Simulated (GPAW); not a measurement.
## Dielectric function and optical constants of GaN

Symmetry: P6_3mc, No. 186, hexagonal system. The conventional cell has a = 3.180 Å, b = 3.180 Å, c = 5.166 Å, α = 90.00°, β = 90.00°, γ = 120.00°. Ga has 4 N at 1.94 to 1.95 Å nearest. Nearest to N lie 4 Ga at 1.94 to 1.95 Å. Farther neighbours and most contacts between anions are not listed.

```
Ga N
1.0
     3.18000    0.00000    0.00000
    -1.59000    2.75396    0.00000
     0.00000    0.00000    5.16600
Ga N
2 2
Direct
  0.66667 0.33333 0.50000
  0.33333 0.66667 0.00000
  0.66667 0.33333 0.87500
  0.33333 0.66667 0.37500
```

* method: DFT, PBE, plane-wave PAW (GPAW data sets), scalar-relativistic, RPA, optical limit (and 2 further levels or steps)
* program: GPAW 26.7.0
* settings of one run: response mesh 11×11×6, line width 0.15 eV, local field cutoff 60 eV, cutoff 500 eV, RPA kernel
* cost: 3 runs, 77 s in all on 1 thread of Arm Neoverse V2, shared host (the runs of this entry)
* notes: The database entry behind the starting cell differs from later determinations by our own check (about 0.3 % short, ideal inner coordinate). The mesh misses the corner K of the hexagonal zone, so gaps read from it can be too wide where band edges lie there. Excitons and phonon-assisted transitions are missing; PBE gaps are as a rule too small, which pulls the onset down and ε∞ up. Distinct maxima of Im ε, read by a parabola through the highest points, lie at 6.52 eV (8.2), 7.45 eV (6.7), 8.12 eV (6.7) and 8.89 eV (6.2) for E ∥ x.
* electronic dielectric constant ε∞, mean over x, y and z (by symmetry where fewer were run) (RPA): 5.59
* main peak of Im epsilon, first axis: 6.52 eV

At this level (PBE, RPA) GaN has a mean ε∞ = 5.59 and n = 2.37 at 1550 nm (E ∥ x), and Im ε peaks at 6.5 eV (E ∥ x). On the mesh the gap is 1.94 eV and the least direct gap 1.94 eV.

### CaS (Oldhamite): optical spectrum from first principles

It takes space group Fm-3m (No. 225, cubic). The conventional cell has a = 5.686 Å, b = 5.686 Å, c = 5.686 Å, α = 90.00°, β = 90.00°, γ = 90.00°. Ca has 6 S at 2.84 Å nearest. Nearest to S lie 6 Ca at 2.84 Å. Farther neighbours and most contacts between anions are not listed.

```
Ca S
1.0
     0.00000    2.84300    2.84300
     2.84300    0.00000    2.84300
     2.84300    2.84300    0.00000
Ca S
1 1
Direct
  0.00000 0.00000 0.00000
  0.50000 0.50000 0.50000
```

- method: DFT, PBE, plane-wave PAW (GPAW data sets), scalar-relativistic, RPA, optical limit (and 2 further levels or steps)
- program: GPAW 26.7.0
- settings of one run: response mesh 11×11×11, line width 0.15 eV, local field cutoff 60 eV, cutoff 500 eV, RPA kernel
- cost: 3 runs, 58 s in all on 1 thread of Arm Neoverse V2, shared host (the runs of this entry)
- notes: The database entry behind the starting cell differs from later determinations by our own check (0.1 to 0.3 % short, probably kX units). Excitons and phonon-assisted transitions are missing; PBE gaps are as a rule too small, which pulls the onset down and ε∞ up. Distinct maxima of Im ε, read by a parabola through the highest points, lie at 5.31 eV (5.3), 5.93 eV (6.2), 6.60 eV (5.8) and 7.79 eV (5.9).
- electronic dielectric constant ε∞, mean over x, y and z (by symmetry where fewer were run) (RPA): 4.58
- main peak of Im epsilon, first axis: 5.93 eV
- centre of weight of the strongest loss peak in the window, first axis: 16.8 eV

At this level (PBE, RPA) CaS has ε∞ = 4.58 and n = 2.16 at 1550 nm, and Im ε peaks at 5.9 eV. On the mesh the gap is 2.40 eV and the least direct gap 3.20 eV, so on this mesh the band edges lie at different points.

### Dielectric function and optical constants of KZnF3

The structure is cubic, space group Pm-3m (No. 221). Conventional cell: a = 4.050 Å, b = 4.050 Å, c = 4.050 Å, α = 90.00°, β = 90.00°, γ = 90.00°. Nearest to Zn lie 6 F at 2.02 Å. K has 12 F at 2.86 Å nearest. F has 2 Zn at 2.02 Å and 4 K at 2.86 Å nearest. Farther neighbours and most contacts between anions are not listed.

| Quantity | Value |
| --- | --- |
| method | DFT, PBE, plane-wave PAW (GPAW data sets), scalar-relativistic, RPA, optical limit (and 2 further levels or steps) |
| program | GPAW 26.7.0 |
| settings of one run | response mesh 8×8×8, line width 0.2 eV, local field cutoff 60 eV, cutoff 500 eV, RPA kernel |
| cost | 3 runs, 92 s in all on 1 thread of Arm Neoverse V2, shared host (the runs of this entry) |
| notes | In this version of GPAW the matrix elements of the optical limit are incomplete, which can lower ε − 1 by up to a tenth where first-row anions or d states rule, and shift it by more in d metals. Excitons and phonon-assisted transitions are missing; PBE gaps are as a rule too small, which pulls the onset down and ε∞ up. Distinct maxima of Im ε, read by a parabola through the highest points, lie at 7.48 eV (1.5), 11.10 eV (1.6), 13.06 eV (1.7) and 15.28 eV (1.6). |
| electronic dielectric constant ε∞, mean over x, y and z (by symmetry where fewer were run) (RPA) | 2.23 |
| main peak of Im epsilon, first axis | 13.1 eV |

At this level (PBE, RPA) KZnF3 has ε∞ = 2.23 and n = 1.49 at 1550 nm, and Im ε peaks at 13.1 eV. On the mesh the gap is 3.80 eV and the least direct gap 5.66 eV, so on this mesh the band edges lie at different points.

[Machine, clock and banner lines and Python warnings are left out of the logs.]

[Logs are printed without paths, hosts, clocks, repeated set-up lines and the standing remarks that a program may print on its own settings, such as how far it seeks lower states.]

[Hosts, paths, dates, database ids (printed as entryN), source tags and the programs' standing remarks are cut or masked in the printed files.]
